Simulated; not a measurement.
# V_F in BaSnF6 (R-3), charge −1

Wanted: the geometry of V_F at charge −1 in BaSnF6 (R-3), and the states that it brings. We take a cell of 64 host atoms with 1 F taken out.

Method: plane-wave PAW DFT, PBEsol; relaxation and single points of a defect supercell at fixed charge in a uniform background.

## Step 1: Starting point

The cell holds 63 atoms: 8 Ba, 8 Sn and 47 F. Its edges and angles: a = 9.874 Å, b = 9.874 Å, c = 9.874 Å, α = 97.5°, β = 97.5°, γ = 97.5°. It derives from BaSnF6 (space group R-3). Nearest the centre at fractional (0.629, 0.585, 0.284): Sn50 at 1.98 Å, F51 at 2.69 Å, F55 at 2.69 Å, Ba56 at 2.79 Å, F38 at 2.79 Å, F21 at 2.79 Å, F7 at 2.82 Å, Ba49 at 2.90 Å. The cell carries charge −1.

Known beforehand: the electronic dielectric constant, (2.44, 2.44, 2.55), and the static one, (10.54, 10.54, 10.08), from a response run on this crystal (DFPT, PBEsol) at that run's own cell.

The cell's shortest repeat is 9.9 Å.

## Step 2: Relaxation, PBEsol

Each atom starts 0.05 Å or so off its site in a random direction. Forces are taken at one point at (¼, ¼, ¼). The cell holds 1 electron more than the neutral one, with a uniform background that keeps it neutral on the whole.

qm1.relax/input.yaml

```yaml
crystal:
  lattice:
    - [7.42103056, 4.28453396, 4.90544126]
    - [-7.42103056, 4.28453396, 4.90544126]
    - [0.0, -8.56906801, 4.90544117]
  atoms:
    - { symbol: Ba, position: [0.0, 0.0, 0.0] }
    - { symbol: Sn, position: [0.25, 0.25, 0.25] }
    - { symbol: F, position: [0.12931009, 0.08510927, 0.28427489] }
    - { symbol: F, position: [0.28427489, 0.12931009, 0.08510927] }
    - { symbol: F, position: [0.41489073, 0.21572511, 0.37068991] }
    - { symbol: F, position: [0.21572511, 0.37068991, 0.41489073] }
    - { symbol: F, position: [0.37068991, 0.41489073, 0.21572511] }
    - { symbol: F, position: [0.08510927, 0.28427489, 0.12931009] }
    - { symbol: Ba, position: [0.0, 0.0, 0.5] }
    - { symbol: Sn, position: [0.25, 0.25, 0.75] }
    - { symbol: F, position: [0.12931009, 0.08510927, 0.78427489] }
    - { symbol: F, position: [0.28427489, 0.12931009, 0.58510927] }
    - { symbol: F, position: [0.41489073, 0.21572511, 0.87068991] }
    - { symbol: F, position: [0.21572511, 0.37068991, 0.91489073] }
    - { symbol: F, position: [0.37068991, 0.41489073, 0.71572511] }
    - { symbol: F, position: [0.08510927, 0.28427489, 0.62931009] }
    - { symbol: Ba, position: [0.0, 0.5, 0.0] }
    - { symbol: Sn, position: [0.25, 0.75, 0.25] }
    - { symbol: F, position: [0.12931009, 0.58510927, 0.28427489] }
    - { symbol: F, position: [0.28427489, 0.62931009, 0.08510927] }
    - { symbol: F, position: [0.41489073, 0.71572511, 0.37068991] }
    - { symbol: F, position: [0.21572511, 0.87068991, 0.41489073] }
    - { symbol: F, position: [0.37068991, 0.91489073, 0.21572511] }
    - { symbol: F, position: [0.08510927, 0.78427489, 0.12931009] }
    - { symbol: Ba, position: [0.0, 0.5, 0.5] }
    - { symbol: Sn, position: [0.25, 0.75, 0.75] }
    - { symbol: F, position: [0.12931009, 0.58510927, 0.78427489] }
    - { symbol: F, position: [0.28427489, 0.62931009, 0.58510927] }
    - { symbol: F, position: [0.41489073, 0.71572511, 0.87068991] }
    - { symbol: F, position: [0.21572511, 0.87068991, 0.91489073] }
    - { symbol: F, position: [0.37068991, 0.91489073, 0.71572511] }
    - { symbol: F, position: [0.08510927, 0.78427489, 0.62931009] }
    - { symbol: Ba, position: [0.5, 0.0, 0.0] }
    - { symbol: Sn, position: [0.75, 0.25, 0.25] }
    - { symbol: F, position: [0.62931009, 0.08510927, 0.28427489] }
    - { symbol: F, position: [0.78427489, 0.12931009, 0.08510927] }
    - { symbol: F, position: [0.91489073, 0.21572511, 0.37068991] }
    - { symbol: F, position: [0.71572511, 0.37068991, 0.41489073] }
    - { symbol: F, position: [0.87068991, 0.41489073, 0.21572511] }
    - { symbol: F, position: [0.58510927, 0.28427489, 0.12931009] }
    - { symbol: Ba, position: [0.5, 0.0, 0.5] }
    - { symbol: Sn, position: [0.75, 0.25, 0.75] }
    - { symbol: F, position: [0.62931009, 0.08510927, 0.78427489] }
    - { symbol: F, position: [0.78427489, 0.12931009, 0.58510927] }
    - { symbol: F, position: [0.91489073, 0.21572511, 0.87068991] }
    - { symbol: F, position: [0.71572511, 0.37068991, 0.91489073] }
    - { symbol: F, position: [0.87068991, 0.41489073, 0.71572511] }
    - { symbol: F, position: [0.58510927, 0.28427489, 0.62931009] }
    - { symbol: Ba, position: [0.5, 0.5, 0.0] }
    - { symbol: Sn, position: [0.75, 0.75, 0.25] }
    - { symbol: F, position: [0.78427489, 0.62931009, 0.08510927] }
    - { symbol: F, position: [0.91489073, 0.71572511, 0.37068991] }
    - { symbol: F, position: [0.71572511, 0.87068991, 0.41489073] }
    - { symbol: F, position: [0.87068991, 0.91489073, 0.21572511] }
    - { symbol: F, position: [0.58510927, 0.78427489, 0.12931009] }
    - { symbol: Ba, position: [0.5, 0.5, 0.5] }
    - { symbol: Sn, position: [0.75, 0.75, 0.75] }
    - { symbol: F, position: [0.62931009, 0.58510927, 0.78427489] }
    - { symbol: F, position: [0.78427489, 0.62931009, 0.58510927] }
    - { symbol: F, position: [0.91489073, 0.71572511, 0.87068991] }
    - { symbol: F, position: [0.71572511, 0.87068991, 0.91489073] }
    - { symbol: F, position: [0.87068991, 0.91489073, 0.71572511] }
    - { symbol: F, position: [0.58510927, 0.78427489, 0.62931009] }
  host:
    repeats: [2, 2, 2]
    atoms:
      - { symbol: Ba, position: [0.0, 0.0, 0.0] }
      - { symbol: Sn, position: [0.5, 0.5, 0.5] }
      # ... 6 more atoms of the perfect host
total_charge: -1
basis:
  ecutwfc: 420
  xc_grid: 2
hamiltonian:
  xc: pbesol
kpoints:
  mp_grid: { grid: [1, 1, 1], shift: [0.25, 0.25, 0.25] }
scf:
  occupations: { method: fixed }
  max_iter: 100
output:
  forces: true
  charged_corrections:
    epsilon: [2.44, 2.44, 2.55]
    static_epsilon: [10.54, 10.54, 10.08]
    defect_position: [0.62931, 0.585109, 0.284275]
relax:
  f_tol: 0.02
  max_steps: 80
  random_displacement: { amplitude: 0.05, seed: 8388 }
checkpoint:
  write: "../qm1.relax.run"
  compress: false
  write_wavefunctions: true
  write_every: 100000
```

On the command line:

```sh
$ dft run input.yaml --threads 4 --pin off --max-ram 7536MiB --backend cpu --events-out ev --progress --plain --runs-dir out
```

Numbers of over 12 decimals in the logs are rounded to 6 here.

Output:

```text
[... repeated set-up lines and file paths are left out, and long positions are rounded to six places ...]
Engine: dft, aarch64-unknown-linux-gnu
Pseudopotentials: kind: paw
Pseudopotential: Ba, paw, valence charge 10, recommended cutoff 420 eV (normal), Ba.paw
Pseudopotential: Sn, paw, valence charge 14, recommended cutoff 420 eV (normal), Sn.paw
Pseudopotential: F, paw, valence charge 7, recommended cutoff 420 eV (normal), F.paw
Functional definition: PBEsol
  exchange = pbesol_x
  correlation = pbesol_c
Crystal: 63 atoms, lattice volume = 935.830 Å³
Basis set: ecut = 420 eV, 18341 PW (Γ), exchange–correlation on 144×144×144 points (8 copies of the dense FFT grid, shifted against one another)
Bands: 324, of which v1, the nominal top of the filled ones, is band 261 counted from 1 (260 counted from 0)
Symmetry: 1 space group operations
k-points: 1
Non-local potential: Ba, projectors of the file, l = 0: 3, l = 1: 2, l = 2: 2, l = 3: 2
Non-local potential: Sn, projectors of the file, l = 0: 2, l = 1: 2, l = 2: 2, l = 3: 2
Non-local potential: F, projectors of the file, l = 0: 2, l = 1: 2, l = 2: 1
PAW form: soft (Blöchl's): semilocal exchange-correlation on the pseudo side does not see the compensation charge
PAW frozen core: Ba, regenerated for the run's functional, and the local potential with it (the file was generated under x = pbe(κ = 0.804, μ = 0.219515), c = pbe(β = 0.066725))
PAW frozen core: Sn, regenerated for the run's functional, and the local potential with it (the file was generated under x = pbe(κ = 0.804, μ = 0.219515), c = pbe(β = 0.066725))
PAW frozen core: F, regenerated for the run's functional, and the local potential with it (the file was generated under x = pbe(κ = 0.804, μ = 0.219515), c = pbe(β = 0.066725))
PAW one-centre angular grid: Ba, 194 points (default); XC on 64 Gauss nodes
PAW one-centre angular grid: Sn, 590 points (default); XC on 64 Gauss nodes
PAW one-centre angular grid: F, 110 points (default); XC on 64 Gauss nodes
Initial density: superposition of atomic densities (neutral atoms scaled as one to the charged cell's electrons: chi_scale 0, normalization atom), corrected by the library's trained network
Initial wavefunctions: pseudopotential atomic-orbital guess
Functional: x = pbesol(κ = 0.804, μ = 0.123457), c = pbesol(β = 0.046)
SCF iter   1: F=—  HF=-132174.518681 eV  |F-HF|=—  |Δ(HF+E_count)|=         —  Δρ=2.37e-2  dr2=7.14e0  ethr=1.77e-3  ⟨swp⟩=5.0  Hψ=1144  notcnv=0  defer=61
preconditioner: auto → Resta (q_TF=auto, 2.475 Å⁻¹)  ε∞=3.3  [insulator: Δε(μ)=2.267 eV  Ē_g=18.251 eV  n_scr=224 (ndim 8)  ℏωp=27.7 eV  f_vac=0.070  ε∞_Penn≈3.3]
SCF iter   2: F=—  HF=-132172.527601 eV  |F-HF|=—  |Δ(HF+E_count)|=    1.99e0  Δρ=7.37e-3  dr2=1.30e0  ethr=1.37e-3  ⟨swp⟩=2.0  Hψ=526  notcnv=0  defer=56
SCF iter   3: F=—  HF=-132172.223444 eV  |F-HF|=—  |Δ(HF+E_count)|=   3.04e-1  Δρ=3.29e-3  dr2=1.08e-1  ethr=2.50e-4  ⟨swp⟩=3.0  Hψ=520  notcnv=0  defer=60
SCF iter   4: F=—  HF=-132172.207931 eV  |F-HF|=—  |Δ(HF+E_count)|=   1.55e-2  Δρ=1.67e-3  dr2=7.25e-2  ethr=2.06e-5  ⟨swp⟩=3.0  Hψ=563  notcnv=0  defer=61
SCF iter   5: F=—  HF=-132172.214036 eV  |F-HF|=—  |Δ(HF+E_count)|=   6.10e-3  Δρ=2.76e-3  dr2=1.64e-1  ethr=1.39e-5  ⟨swp⟩=3.0  Hψ=480  notcnv=0  defer=61  recentre
SCF iter   6: F=—  HF=-132172.208909 eV  |F-HF|=—  |Δ(HF+E_count)|=   5.13e-3  Δρ=1.37e-3  dr2=6.19e-2  ethr=1.39e-5  ⟨swp⟩=2.0  Hψ=559  notcnv=0  defer=61
SCF iter   7: F=—  HF=-132172.202526 eV  |F-HF|=—  |Δ(HF+E_count)|=   6.38e-3  Δρ=3.14e-4  dr2=2.74e-3  ethr=1.19e-5  ⟨swp⟩=2.0  Hψ=278  notcnv=0  defer=61
SCF iter   8: F=—  HF=-132172.202971 eV  |F-HF|=—  |Δ(HF+E_count)|=   4.45e-4  Δρ=1.33e-4  dr2=2.73e-4  ethr=5.26e-7  ⟨swp⟩=2.0  Hψ=433  notcnv=0  defer=56
SCF iter   9: F=—  HF=-132172.202961 eV  |F-HF|=—  |Δ(HF+E_count)|=   1.04e-5  Δρ=4.10e-5  dr2=3.35e-5  ethr=5.23e-8  ⟨swp⟩=2.0  Hψ=479  notcnv=0  defer=56
SCF iter  10: F=-132172.202960 eV  HF=-132172.202961 eV  |F-HF|=8.76e-7  |Δ(HF+E_count)|=   5.54e-8  Δρ=1.39e-5  dr2=2.69e-6  ethr=1.92e-9  ⟨swp⟩=5.0  Hψ=985  notcnv=0
SCF 1 converged in 10 iterations: F = -132172.202960 eV  dr2 = 2.69e-6
  greatest PAW one-centre occupation: 0.998 electrons in one spin orbital (limit 2), on the Sn atom at site 25 (counted from 0), in its partial waves of l = 2
relax step   1: F+E_penalty+E_count = -132172.20295966 eV  Δ(F+E_penalty+E_count) = +0.000e0 eV  max|allowed force component| = 2.811e0 eV/Å  Δτ_max = 0.0000 Å  (10 SCF iters, dr2 threshold 1.00e-5 eV, accepted)
[... the SCF cycles and remarks between the steps are left out from here to the last step ...]
relax step   2: F+E_penalty+E_count = -132174.08792486 eV  Δ(F+E_penalty+E_count) = -1.885e0 eV  max|allowed force component| = 2.109e0 eV/Å  Δτ_max = 0.1950 Å  (7 SCF iters, dr2 threshold 1.00e-4 eV, accepted)
relax step   3: F+E_penalty+E_count = -132174.71921716 eV  Δ(F+E_penalty+E_count) = -6.313e-1 eV  max|allowed force component| = 3.858e-1 eV/Å  Δτ_max = 0.1947 Å  (6 SCF iters, dr2 threshold 1.00e-4 eV, accepted)
relax step   4: F+E_penalty+E_count = -132174.83861048 eV  Δ(F+E_penalty+E_count) = -1.194e-1 eV  max|allowed force component| = 4.096e-1 eV/Å  Δτ_max = 0.1466 Å  (7 SCF iters, dr2 threshold 9.30e-6 eV, accepted)
relax step   5: F+E_penalty+E_count = -132174.87967108 eV  Δ(F+E_penalty+E_count) = -4.106e-2 eV  max|allowed force component| = 1.638e-1 eV/Å  Δτ_max = 0.0297 Å  (6 SCF iters, dr2 threshold 1.05e-5 eV, accepted)
relax step   6: F+E_penalty+E_count = -132174.88312481 eV  Δ(F+E_penalty+E_count) = -3.454e-3 eV  max|allowed force component| = 1.025e-1 eV/Å  Δτ_max = 0.0878 Å  (7 SCF iters, dr2 threshold 4.29e-6 eV, accepted)
relax step   7: F+E_penalty+E_count = -132174.90341148 eV  Δ(F+E_penalty+E_count) = -2.029e-2 eV  max|allowed force component| = 4.612e-2 eV/Å  Δτ_max = 0.0496 Å  (6 SCF iters, dr2 threshold 1.68e-6 eV, accepted)
relax step   8: F+E_penalty+E_count = -132174.90664892 eV  Δ(F+E_penalty+E_count) = -3.237e-3 eV  max|allowed force component| = 3.486e-2 eV/Å  Δτ_max = 0.0381 Å  (7 SCF iters, dr2 threshold 4.31e-7 eV, accepted)
relax step   9: F+E_penalty+E_count = -132174.90723459 eV  Δ(F+E_penalty+E_count) = -5.857e-4 eV  max|allowed force component| = 3.242e-2 eV/Å  Δτ_max = 0.0153 Å  (7 SCF iters, accepted)
relax step  10: F+E_penalty+E_count = -132174.90777694 eV  Δ(F+E_penalty+E_count) = -5.423e-4 eV  max|allowed force component| = 1.285e-2 eV/Å  Δτ_max = 0.0067 Å  (5 SCF iters, dr2 threshold 6.00e-7 eV, accepted)
iter 1 solved again at ethr=1.08e-10 eV; its pass at ethr=3.10e-3 eV (dr2=5.62e-7 eV) is discarded
SCF iter   1: F=—  HF=-132174.907815 eV  |F-HF|=—  |Δ(HF+E_count)|=         —  Δρ=6.96e-6  dr2=5.62e-7  ethr=1.08e-10  ⟨swp⟩=1.0  Hψ=797  notcnv=0  defer=56
SCF iter   2: F=—  HF=-132174.907777 eV  |F-HF|=—  |Δ(HF+E_count)|=   3.79e-5  Δρ=3.84e-6  dr2=2.21e-7  ethr=1.08e-10  ⟨swp⟩=2.0  Hψ=511  notcnv=0  defer=56
SCF iter   3: F=-132174.907777 eV  HF=-132174.907777 eV  |F-HF|=4.07e-8  |Δ(HF+E_count)|=   7.69e-8  Δρ=3.41e-6  dr2=7.75e-8  ethr=1.92e-11  ⟨swp⟩=5.0  Hψ=993  notcnv=0
SCF 11 converged in 3 iterations: F = -132174.907777 eV  dr2 = 7.75e-8
relax step  11: F+E_penalty+E_count = -132174.90777703 eV  Δ(F+E_penalty+E_count) = -9.674e-8 eV  max|allowed force component| = 1.310e-2 eV/Å  Δτ_max = 0.0000 Å  (3 SCF iters, accepted)
NSCF: frozen V_eff on 1 k-points
the band table was solved once a step of the walk had ended and its energy, with any forces and stress, was formed, with the checks that follow a solve (1444 applications of the Hamiltonian). They found nothing against the state; [...]
SCF converged after 3 iterations
Free energy (F): -132174.907777 eV
Harris-Foulkes:  -132174.907777 eV  (|F-HF|=4.07e-8)
Internal energy: -132174.907777 eV  (E = F + TS)
E sigma→0 (E₀):  -132174.907777 eV
Fermi energy:    6.425796 eV
--- Per-component energies (eV) ---
  E_band       = -2785.480630
  E_kinetic    = 12557.243671
  E_local      = -39769.802563  (includes V_loc(G=0)·N_el)
  E_nonlocal   = 3713.626313
  E_hartree    = 16844.980818
  E_xc         = -8047.851020
  E_vxc        = -6611.014005  (∫ρ·V_xc dr)
  E_paw        = -82836.130921  (= ΣΔE_a)
  E_vpaw       = -6365.595516  (= ΣTr[D̂ρ^β])
  E_aug_tail   = 0.095192  (compensation charges beyond the density's cutoff)
  E_ewald      = -34642.554255
  E_core_change = 5.484987  (= ΣΔE_core)
  E_smearing   = -0.000000  (= −TS)
  E_closure    = 0.000000  (closes the sum)
  E_deformation_potential = -14.298070  (in the stress; not in F)
  Σ components = -132174.907777   (vs F -132174.907777, Δ=0.00e0)
--- Forces (eV/Å), atoms counted from 1 ---
  atom   1  Ba    -0.00090461    -0.00181616    -0.00325700
  atom   2  Sn    -0.00095798     0.00120157     0.00346078
  [... 4 atoms left out ...]
  atom   7  F     -0.00074287    -0.00167933    -0.00245836
  [... 13 atoms left out ...]
  atom  21  F     -0.00605610    -0.00136755    -0.00273811
  [... 16 atoms left out ...]
  atom  38  F      0.00298948    -0.00385823     0.00078011
  [... 10 atoms left out ...]
  atom  49  Ba    -0.00024160     0.00093601     0.00689202
  atom  50  Sn     0.00843794    -0.01309866    -0.00100133
  atom  51  F      0.00330989     0.00406249    -0.00120092
  atom  52  F      0.00034915     0.00093725     0.00342805
  atom  53  F     -0.00491871     0.00297151     0.00639926
  [... 1 atom left out ...]
  atom  55  F     -0.00758534     0.00775663    -0.00160330
  atom  56  Ba    -0.00004460     0.00754316     0.00239553
  [... 7 atoms left out ...]
  max |Σ_I F_I| component: 1.00e-4 eV/Å
--- Charged-cell corrections in eV (Makov–Payne, q = -1.000 e, ε = [10.540, 10.540, 10.080]) ---
  F (periodic)     = -132174.907777  (uncorrected; the corrections below are reported, never added to it)
  E_corr1          = +0.201651  (monopole, q²α_M/2ε̄L, of the cell on which ε is isotropic)
  F Makov-Payne    = -132174.706126  (F + E_corr1; no measured alignment; for a localised charge, not one spread in a band: unchecked)
  no potential alignment in this run, which stands beside a crystal: run the host's input off dft write-host-input, and read the two finished runs by dft place-levels (neither reads a slab, a wire or a sheet, whose cell leaves a vacuum)
--- Band table (eV) ---
  k-point 0: bands = ["-19.9462", "-19.8514", "-19.7461", "-19.7055", [... 316 left out ...] "14.6693", "14.7062", "14.7853", "14.8952"]
--- Relaxed structure (11 steps of the walk, 11 accepted, 0 SCFs on fresh bases) ---
  F+E_penalty+E_count = -132174.90777703 eV   max|allowed force component| = 1.310e-2 eV/Å
  atoms:
    - { symbol: Ba, position: [-0.007765, -0.006652, 0.011843] }
    - { symbol: Sn, position: [0.251363, 0.252419, 0.250333] }
    [... 4 atoms left out ...]
    - { symbol: F, position: [0.376734, 0.417975, 0.222685] }
    [... 13 atoms left out ...]
    - { symbol: F, position: [0.422549, 0.703974, 0.364119] }
    [... 16 atoms left out ...]
    - { symbol: F, position: [0.709157, 0.385123, 0.407649] }
    [... 10 atoms left out ...]
    - { symbol: Ba, position: [0.506529, 0.510090, -0.008134] }
    - { symbol: Sn, position: [0.733894, 0.721468, 0.265186] }
    - { symbol: F, position: [0.780823, 0.617000, 0.064260] }
    - { symbol: F, position: [0.940662, 0.722591, 0.385654] }
    - { symbol: F, position: [0.720710, 0.892389, 0.429995] }
    [... 1 atom left out ...]
    - { symbol: F, position: [0.569524, 0.777631, 0.111712] }
    - { symbol: Ba, position: [0.492403, 0.496187, 0.509770] }
    [... 7 atoms left out ...]
```

Run time: 2.3 min. Hardware: 4 threads of Arm Neoverse V2, shared host; peak memory 2 GiB.

The steps of the relaxation:

```
step  energy less that of the first step (eV)  largest force component (eV/Å)
   1                                   0.0000                          2.8105
   2                                  -1.8850                          2.1088
   3                                  -2.5163                          0.3858
   4                                  -2.6357                          0.4096
   5                                  -2.6767                          0.1638
   6                                  -2.6802                          0.1025
   7                                  -2.7005                          0.0461
   8                                  -2.7037                          0.0349
   9                                  -2.7043                          0.0324
  10                                  -2.7048                          0.0129
  11                                  -2.7048                          0.0131
```

The atoms that moved most (Å, from the sites as typed, ahead of the random displacement, the mean shift of all atoms taken out):

| atom | dx | dy | dz | length |
| --- | --- | --- | --- | --- |
| Sn50 | 0.094 | -0.321 | -0.148 | 0.365 |
| F52 | 0.143 | 0.012 | 0.230 | 0.271 |
| F53 | -0.122 | -0.014 | 0.201 | 0.236 |
| F54 | 0.063 | -0.141 | -0.169 | 0.228 |
| F51 | 0.068 | 0.112 | -0.183 | 0.225 |
| F55 | -0.064 | 0.056 | -0.199 | 0.216 |
| Ba9 | 0.000 | 0.023 | -0.195 | 0.197 |
| F38 | -0.154 | 0.097 | 0.000 | 0.181 |

The largest force component ends at 0.0131 eV/Å, within the tolerance of 0.02 eV/Å. The energy fell by 2.70 eV, counted from the randomly displaced start.

The atoms nearest to the centre after the run:

| atom | distance (Å) |
| --- | --- |
| Sn50 | 1.634 |
| F38 | 2.605 |
| F21 | 2.639 |
| F7 | 2.755 |
| F55 | 2.781 |
| F51 | 2.820 |
| Ba56 | 2.922 |
| Ba49 | 2.942 |

(Part 1 of 2 ends here.)

[Logs are printed without paths, hosts, clocks, repeated set-up lines and the standing remarks that a program may print on its own settings, such as how far it seeks lower states.]

[Hosts, paths, dates, database ids (printed as entryN), source tags and the programs' standing remarks are cut or masked in the printed files.]

[A defect's name tells the site on which it was built; relaxed atoms can leave that site.]

[For some hosts the program warned that the k-mesh of the response run may be too coarse for force constants and the static dielectric constant; such warnings are not shown here.]
